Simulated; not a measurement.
# Tc of TlBi2 (P6/mmm) from its phonons

Wanted: λ, ω_log and Tc of TlBi2 (P6/mmm). The cell shown first is a relaxed one, from steps not shown here.

Main program and level: unnamed code; DFT PBEsol, scalar-relativistic, plane waves, PAW; PAW set soft_1.

The experiments to compare with:

“Superconductivity in TlBi2 with a large Kadowaki-Woods ratio” (2022, arxiv:2204.04863) reports for TlBi2, by resistivity, magnetisation and specific heat (polycrystal annealed at 210 C and quenched): superconducting transition temperature (bulk superconducting transition) 6.2 K.

This is a report of a sequence of runs, with most program output left out.

## (1) The cell after earlier relaxation steps

It takes space group P6/mmm (No. 191, hexagonal). Conventional cell: a = 5.627 Å, b = 5.627 Å, c = 3.345 Å, α = 90.00°, β = 90.00°, γ = 120.00°. Nearest to Tl lie 2 Tl at 3.34 Å and 12 Bi at 3.65 Å. Nearest to Bi lie 5 Bi at 3.25 to 3.34 Å and 6 Tl at 3.65 Å. Farther neighbours are not listed.

## (2) Resistivity: q 3×3×2, k 6×6×6, scattering 8×8×12

The run that gives the couplings also evaluates McMillan's and Allen and Dynes's formulas and, where asked, the Eliashberg equations, over a range of μ*.

input.yaml reads:

```yaml
crystal:
  lattice:
    - [5.6265355494, 0.0, 0.0]
    - [-2.8132677747, 4.8727227211, 0.0]
    - [0.0, 0.0, 3.3447116108]
  atoms:
    - { symbol: Tl, position: [0.0, 0.0, 0.0] }
    - { symbol: Bi, position: [0.6666666667, 0.3333333333, 0.5] }
    - { symbol: Bi, position: [0.3333333333, 0.6666666667, 0.5] }
kpoints:
  mp_grid: { grid: [6, 6, 6] }
hamiltonian:
  xc: pbesol
  pseudopotentials: { kind: paw, paw: { folder: soft_1 }, xc_functional: pbe }
scf:
  occupations: { method: methfessel_paxton, width: 0.2 }
output:
  eigenvalues: true
phonons:
  method: dfpt
  qmesh: [3, 3, 2]
  temperatures: { t_max: 1000, t_step: 50 }
  qpath:
    path:
      - [[0.0, 0.0, 0.0], [0.5, 0.0, 0.0], [0.33333333, 0.33333333, 0.0], [0.0, 0.0, 0.0], [0.0, 0.0, 0.5], [0.5, 0.0, 0.5], [0.33333333, 0.33333333, 0.5], [0.0, 0.0, 0.5]]
      - [[0.5, 0.0, 0.5], [0.5, 0.0, 0.0]]
    npoints: 6
  electrical_resistivity:
    mesh: [8, 8, 12]
    temperatures: [20.0, 50.0, 80.0, 100.0, 150.0, 200.0, 273.0, 300.0, 400.0, 500.0, 600.0, 800.0]
  superconductivity: { mesh: [8, 8, 12] }
```

Run with:

```sh
dft run input.yaml --threads 16 --pin off --max-ram 92160MiB --backend cuda --events-out ev --progress --plain --runs-dir out --max-vram 78GiB
```

The job ended after 20 s (1 × NVIDIA GB200 with 16 threads of Arm Neoverse V2, shared host; peak memory 1.7 GiB).

This step gave:

```yaml
volume_per_atom: 30.57 Å³/atom
metallic_on_mesh: yes
gap_on_the_k_mesh: 0 eV
zero_point_energy: 0.02797 eV/cell
share_of_imaginary_modes_in_the_plain_interpolation_between_solved_wavevectors: 0
highest_frequency_solved_or_plainly_interpolated: 96.11 cm⁻¹
debye_temperature_second_moment: 99 K
resistivity_at_300_k: 22.89 μΩ cm, mean of the axes
coupling_constant_lambda: 1.21
density_of_states_at_the_fermi_level: 0.8211 states/eV a spin and cell
log_mean_phonon_energy_omega_log: 5.154 meV
transport_coupling_constant_lambda_tr: 1.164, 1.164, 1.404 (xx, yy, zz)
drude_plasma_energy: 7.347, 7.347, 9.118 eV (xx, yy, zz)
resistivity_times_mean_free_path: 11.18, 11.18, 7.514 × 10⁻¹⁶ Ω m² (xx, yy, zz)
second_moment_phonon_energy_omega: 6.147 meV
```

Transition temperatures:

```
  μ*  McMillan Tc (K)  Allen–Dynes Tc (K)  isotropic Fermi-surface Tc (K)  isotropic full bandwidth Tc (K)  anisotropic Fermi-surface Tc (K)  anisotropic full bandwidth Tc (K)  anisotropic narrow window Tc (K)
0.08             5.81                6.38                            6.26                             6.26                              6.47                               6.46                              6.46
 0.1             5.41                5.88                             5.7                              5.7                              5.91                               5.91                               5.9
0.12                5                 5.4                            5.17                             5.16                              5.38                               5.38                              5.37
0.13              4.8                5.17                            4.91                             4.91                              5.13                               5.12                              5.12
0.14              4.6                4.94                            4.65                             4.65                              4.87                               4.87                              4.87
0.16             4.21                4.49                            4.16                             4.16                              4.39                               4.38                              4.38
 0.2             3.44                3.64                            3.26                             3.26                              3.48                               3.49                              3.49
```

## (3) Coupling and resistivity: q 3×3×3, k 6×6×9, scattering 8×8×12

The next rung changes the q mesh, which sets the reach of the force constants and couplings; the k mesh of the density and its response; the phonon self-energy between the q points, now taken in.

input.yaml: that of step 2 with these lines changed.

```diff
@@ -10,3 +10,3 @@
 kpoints:
-  mp_grid: { grid: [6, 6, 6] }
+  mp_grid: { grid: [6, 6, 9] }
 hamiltonian:
@@ -20,3 +20,3 @@
   method: dfpt
-  qmesh: [3, 3, 2]
+  qmesh: [3, 3, 3]
   temperatures: { t_max: 1000, t_step: 50 }
```

It took 27 s on 1 × NVIDIA GB200 with 16 threads; peak memory 4.9 GiB; 3.6 min of CPU time.

Numbers from this step:

* zero point energy: 0.02989 eV/cell
* highest frequency, solved or plainly interpolated: 89.64 cm⁻¹
* Debye temperature (second moment): 106 K
* resistivity at 300 K: 23.7 μΩ cm, mean of the axes
* coupling constant λ: 1.249
* density of states at the Fermi level: 0.816 states/eV a spin and cell
* log mean phonon energy ħω_log: 5.045 meV
* transport coupling constant λ_tr: 1.24, 1.24, 1.411 (xx, yy, zz)
* Drude plasma energy: 7.296, 7.296, 9.12 eV (xx, yy, zz)
* resistivity times mean free path: 11.32, 11.32, 7.514 × 10⁻¹⁶ Ω m² (xx, yy, zz)
* second-moment phonon energy ħω₂: 6.078 meV

Transition temperatures:

```csv
μ*,McMillan Tc (K),Allen–Dynes Tc (K),isotropic Fermi-surface Tc (K),isotropic full bandwidth Tc (K),anisotropic Fermi-surface Tc (K),anisotropic full bandwidth Tc (K),anisotropic narrow window Tc (K)
0.08,5.9,6.5,6.36,6.36,6.62,6.61,6.62
0.1,5.5,6.01,5.81,5.81,6.07,6.06,6.07
0.12,5.1,5.54,5.27,5.27,5.55,5.54,5.55
0.13,4.9,5.3,5.02,5.02,5.29,5.28,5.3
0.14,4.71,5.08,4.76,4.76,5.04,5.04,5.05
0.16,4.32,4.63,4.28,4.28,4.56,4.56,4.57
0.2,3.56,3.79,3.38,3.38,3.68,3.68,3.68
```

Between step 2 and this run (k-mesh 6×6×9 and q mesh 3×3×3) the value for the coupling constant λ moves from 1.21 to 1.25 (+3 %).

## (4) Electron–phonon run: q 3×3×4, k 9×9×12, scattering 12×12×16

The next rung changes the q mesh, which sets the reach of the force constants and couplings; the k mesh of the density and its response; the scattering mesh, which samples the Fermi surface.

input.yaml: that of step 3 with these lines changed.

```diff
@@ -10,3 +10,3 @@
 kpoints:
-  mp_grid: { grid: [6, 6, 9] }
+  mp_grid: { grid: [9, 9, 12] }
 hamiltonian:
@@ -20,3 +20,3 @@
   method: dfpt
-  qmesh: [3, 3, 3]
+  qmesh: [3, 3, 4]
   temperatures: { t_max: 1000, t_step: 50 }
@@ -28,4 +28,4 @@
   electrical_resistivity:
-    mesh: [8, 8, 12]
+    mesh: [12, 12, 16]
     temperatures: [20.0, 50.0, 80.0, 100.0, 150.0, 200.0, 273.0, 300.0, 400.0, 500.0, 600.0, 800.0]
-  superconductivity: { mesh: [8, 8, 12] }
+  superconductivity: { mesh: [12, 12, 16] }
```

Wall time 71 s (1 × NVIDIA GB200 with 16 threads); peak memory 8.2 GiB; 10 min of CPU time.

This step gave:

```yaml
zero_point_energy: 0.02881 eV/cell
highest_frequency_solved_or_plainly_interpolated: 84.81 cm⁻¹
debye_temperature_second_moment: 102 K
coupling_constant_lambda: 1.265
density_of_states_at_the_fermi_level: 0.7367 states/eV a spin and cell
log_mean_phonon_energy_omega_log: 4.736 meV
transport_coupling_constant_lambda_tr: 1.085, 1.085, 1.944 (xx, yy, zz)
drude_plasma_energy: 7.366, 7.366, 8.704 eV (xx, yy, zz)
resistivity_times_mean_free_path: 11.39, 11.39, 8.371 × 10⁻¹⁶ Ω m² (xx, yy, zz)
second_moment_phonon_energy_omega: 5.856 meV
```

Transition temperatures:

```
  μ*  McMillan Tc (K)  Allen–Dynes Tc (K)  isotropic Fermi-surface Tc (K)  isotropic full bandwidth Tc (K)  anisotropic Fermi-surface Tc (K)  anisotropic full bandwidth Tc (K)  anisotropic narrow window Tc (K)
0.08             5.61                6.22                             6.2                             6.21                              6.47                               6.47                              6.47
 0.1             5.24                5.75                            5.66                             5.67                              5.96                               5.95                              5.96
0.12             4.87                 5.3                            5.15                             5.15                              5.47                               5.47                              5.47
0.13             4.68                5.08                             4.9                              4.9                              5.23                               5.23                              5.23
0.14              4.5                4.87                            4.66                             4.66                                 5                                  5                                 5
0.16             4.13                4.44                            4.18                             4.19                              4.56                               4.56                              4.56
 0.2             3.42                3.64                            3.31                             3.31                              3.76                               3.75                              3.76
```

Eliashberg function α²F against phonon energy; read off at these points:

| phonon energy (meV) | α²F | α²F tr |
| --- | --- | --- |
| 0.250 | 0.00238 | 9.3e-4 |
| 0.500 | 0.00782 | 0.00357 |
| 0.750 | 0.00947 | 0.00545 |
| 1.000 | 0.0103 | 0.00690 |
| 1.250 | 0.0140 | 0.00979 |
| 1.500 | 0.0190 | 0.0136 |
| 1.750 | 0.0255 | 0.0182 |
| 2.000 | 0.0348 | 0.0247 |
| 2.250 | 0.0469 | 0.0334 |
| 2.500 | 0.0619 | 0.0450 |
| 2.750 | 0.0924 | 0.0696 |
| 3.000 | 0.250 | 0.284 |
| 3.250 | 0.416 | 0.482 |
| 3.500 | 0.697 | 0.793 |
| 3.750 | 1.01 | 1.25 |
| 4.000 | 0.625 | 0.751 |
| 4.250 | 0.623 | 0.779 |
| 4.395 | 0.676 | 0.793 |
| 4.500 | 0.530 | 0.579 |
| 4.750 | 0.346 | 0.397 |
| 5.000 | 0.334 | 0.352 |
| 5.250 | 0.405 | 0.419 |
| 5.500 | 0.371 | 0.365 |
| 5.750 | 0.344 | 0.352 |
| 6.000 | 0.341 | 0.367 |
| 6.250 | 0.452 | 0.504 |
| 6.500 | 0.512 | 0.639 |
| 6.531 | 0.530 | 0.671 |
| 6.750 | 0.374 | 0.439 |
| 7.000 | 0.310 | 0.341 |
| 7.250 | 0.299 | 0.343 |
| 7.500 | 0.257 | 0.285 |
| 7.750 | 0.271 | 0.271 |
| 8.000 | 0.343 | 0.336 |
| 8.250 | 0.262 | 0.268 |
| 8.500 | 0.163 | 0.157 |
| 8.750 | 0.122 | 0.108 |
| 9.000 | 0.518 | 0.582 |
| 9.250 | 1.09 | 1.08 |
| 9.500 | 1.50 | 1.60 |
| 9.750 | 0.451 | 0.391 |
| 10.000 | 0.244 | 0.179 |
| 10.250 | 0.0793 | 0.0282 |

The Eliashberg function α²F has structure finer than the step of the table below, so its rows give means over 0.25 meV, whole bins alone (the curve runs from 0.041 to 10.5 meV). Peaks (meV: height): α²F 3.738: 1.03, 6.531: 0.530, 9.489: 1.51; Tl 3.738: 0.240, 4.395: 0.297, 5.217: 0.304, 6.531: 0.161, 9.571: 0.118; Bi 3.738: 0.792, 6.531: 0.370, 9.489: 1.40.

The Eliashberg function α²F by phonon energy; means over each step:

```
phonon energy (meV)      α²F       Tl       Bi
               0.25  0.00252   7.9e-4  0.00171
               0.50  0.00765  0.00243  0.00525
               0.75  0.00944  0.00293  0.00652
               1.00   0.0104  0.00318  0.00725
               1.25   0.0140  0.00419  0.00985
               1.50   0.0191  0.00558   0.0135
               1.75   0.0256  0.00742   0.0182
               2.00   0.0349   0.0102   0.0247
               2.25   0.0469   0.0140   0.0329
               2.50   0.0636   0.0196   0.0440
               2.75    0.103   0.0297   0.0730
               3.00    0.247   0.0580    0.189
               3.25    0.422   0.0948    0.327
               3.50    0.688    0.146    0.542
               3.75    0.911    0.218    0.693
               4.00    0.634    0.169    0.464
               4.25    0.609    0.209    0.400
               4.50    0.562    0.275    0.287
               4.75    0.370    0.183    0.187
               5.00    0.343    0.209    0.134
               5.25    0.399    0.274    0.126
               5.50    0.369    0.204    0.166
               5.75    0.344    0.158    0.185
               6.00    0.346    0.120    0.226
               6.25    0.443    0.117    0.326
               6.50    0.496    0.144    0.352
               6.75    0.389    0.116    0.273
               7.00    0.311   0.0873    0.224
               7.25    0.301   0.0825    0.218
               7.50    0.265   0.0666    0.199
               7.75    0.275   0.0485    0.226
               8.00    0.310   0.0458    0.264
               8.25    0.244   0.0593    0.185
               8.50    0.169   0.0476    0.121
               8.75    0.141   0.0349    0.106
               9.00    0.483   0.0415    0.442
               9.25    0.992   0.0710    0.922
               9.50     1.32    0.101     1.22
               9.75    0.574   0.0879    0.486
              10.00    0.251   0.0509    0.201
              10.25   0.0813  0.00353   0.0777
```

Anisotropic full-bandwidth solution, weighted at the Fermi level. Gaps:

```csv
mu*,T (K),mean gap (meV),5 % (meV),95 % (meV),mean Z
0.1,1.49,1.01,0.716,1.25,2.18
0.1,2.98,0.968,0.684,1.21,2.18
0.1,4.47,0.791,0.556,0.998,2.21
0.1,5.36,0.539,0.378,0.685,2.24
0.13,1.31,0.861,0.59,1.1,2.19
0.13,2.61,0.823,0.561,1.06,2.2
0.13,3.92,0.669,0.453,0.875,2.22
0.13,4.71,0.454,0.305,0.602,2.25
0.16,1.14,0.725,0.478,0.958,2.21
0.16,2.28,0.691,0.453,0.921,2.21
0.16,3.42,0.559,0.361,0.761,2.23
0.16,4.1,0.377,0.241,0.523,2.25
```

Table of dTc/da2F by phonon energy:

| phonon energy (meV) | dTc/da2F (K/meV) |
| --- | --- |
| 0.25 | - |
| 0.50 | 0.914 |
| 0.75 | 1.30 |
| 1.00 | 1.64 |
| 1.25 | 1.92 |
| 1.50 | 2.15 |
| 1.75 | 2.33 |
| 2.00 | 2.46 |
| 2.25 | 2.56 |
| 2.50 | 2.62 |
| 2.75 | 2.65 |
| 3.00 | 2.67 |
| 3.25 | 2.67 |
| 3.50 | 2.66 |
| 3.75 | 2.64 |
| 4.00 | 2.61 |
| 4.25 | 2.57 |
| 4.50 | 2.53 |
| 4.75 | 2.49 |
| 5.00 | 2.45 |
| 5.25 | 2.41 |
| 5.50 | 2.37 |
| 5.75 | 2.32 |
| 6.00 | 2.27 |
| 6.25 | 2.23 |
| 6.50 | 2.19 |
| 6.75 | 2.14 |
| 7.00 | 2.10 |
| 7.25 | 2.06 |
| 7.50 | 2.02 |
| 7.75 | 1.98 |
| 8.00 | 1.94 |
| 8.25 | 1.90 |
| 8.50 | 1.87 |
| 8.75 | 1.83 |
| 9.00 | 1.80 |
| 9.25 | 1.76 |
| 9.50 | 1.73 |
| 9.75 | 1.70 |
| 10.00 | 1.67 |
| 10.25 | 1.64 |

The share of the Fermi-level states by lambda of a state:

```csv
lambda of a state,share of the Fermi-level states
0.550,0.0017
0.613,0
0.676,4.0e-4
0.738,0.0114
0.801,0.0792
0.864,0.053
0.926,0.0414
0.989,0.068
1.050,0.0745
1.110,0.0661
1.180,0.0645
1.240,0.0374
1.300,0.0348
1.360,0.0687
1.430,0.130
1.490,0.0349
1.550,0.0673
1.620,0.0315
1.680,0.0487
1.740,0.0505
1.800,0.0245
1.870,0.01
1.930,0
1.990,0.0013
```

## (5) Summary of results

```
meshes                                 : q 3×3×4, k 9×9×12, scattering 12×12×16
coupling constant λ                    : 1.26
log mean phonon energy ħω_log          : 4.74 meV
Allen–Dynes Tc at μ* = 0.1             : 5.75 K
Allen–Dynes Tc at μ* = 0.13            : 5.08 K
anisotropic Eliashberg Tc at μ* = 0.1  : 5.95 K
anisotropic Eliashberg Tc at μ* = 0.13 : 5.23 K
```

In the last run (PBEsol, q 3×3×4, k 9×9×12, scattering 12×12×16), with λ = 1.3 and ħω_log = 4.74 meV, Tc at μ* = 0.13 is 4.7 K by McMillan's formula, 5.1 K by Allen and Dynes's and 5.2 K by the anisotropic Eliashberg equations. Allen and Dynes's formula meets the measured 6.2 K at μ* near 0.08. Raising μ* from 0.10 to 0.16 lowers the Allen–Dynes value from 5.8 to 4.4 K. The mean gap at a quarter of Tc gives 2Δ/k_B Tc = 3.82, against 3.53 in weak-coupling theory. The gap spreads from 0.59 to 1.1 meV over nine tenths of the Fermi surface. By the run's own test λ is not converged in the fine mesh: it moves by 11 % between the two finest, and by up to 284 % in the other runs. The run's transport test calls it not converged in the mesh; ρ(300 K) moves by 6 % in the component that moves most. λ of these runs moves by 11 to 284 % between their two finest meshes, and Tc by more, so small gaps between the runs or to the measured value rank nothing. In 1 of the runs shown, the last among them, the self-energy step met imaginary modes and the program fell back to plain Fourier phonons, a sign of a lattice near an instability that the q mesh may not hold. Over the runs, λ takes the values 1.21, 1.25 and 1.26, in the order shown. No spin–orbit coupling, which matters for Bi and Tl. μ* is a typed number, phonons are harmonic, and spin fluctuations are left out; at μ* = 0.13 McMillan's formula turns 1 % in λ into about 1.3 % in Tc.

Calculation against experiment:

```
                                                   quantity  measured  Allen–Dynes, PBEsol, q 3×3×2, fine 8×8×12  Eliashberg, PBEsol, q 3×3×2, fine 8×8×12  Allen–Dynes, PBEsol, q 3×3×3, fine 8×8×12  Eliashberg, PBEsol, q 3×3×3, fine 8×8×12  Allen–Dynes, PBEsol, q 3×3×4, fine 12×12×16  Eliashberg, PBEsol, q 3×3×4, fine 12×12×16
superconducting transition temperature (μ* = 0.13) (kelvin)       6.2                             5.17 (-16.6 %)                            5.12 (-17.4 %)                             5.30 (-14.5 %)                            5.28 (-14.8 %)                               5.08 (-18.1 %)                              5.23 (-15.6 %)
```

Measured values from arxiv:2204.04863 (2022).

How well it matches: For the superconducting transition temperature, of the levels listed nearest comes Allen–Dynes, PBEsol, q 3×3×3, fine 8×8×12 (-14.5 %, fair agreement) and farthest Allen–Dynes, PBEsol, q 3×3×4, fine 12×12×16 (-18.1 %, fair agreement). Limits of convergence are named above.

[Logs are printed without paths, hosts, clocks, repeated set-up lines and the standing remarks that a program may print on its own settings, such as how far it seeks lower states.]

[Hosts, paths, dates, database ids (printed as entryN), source tags and the programs' standing remarks are cut or masked in the printed files.]
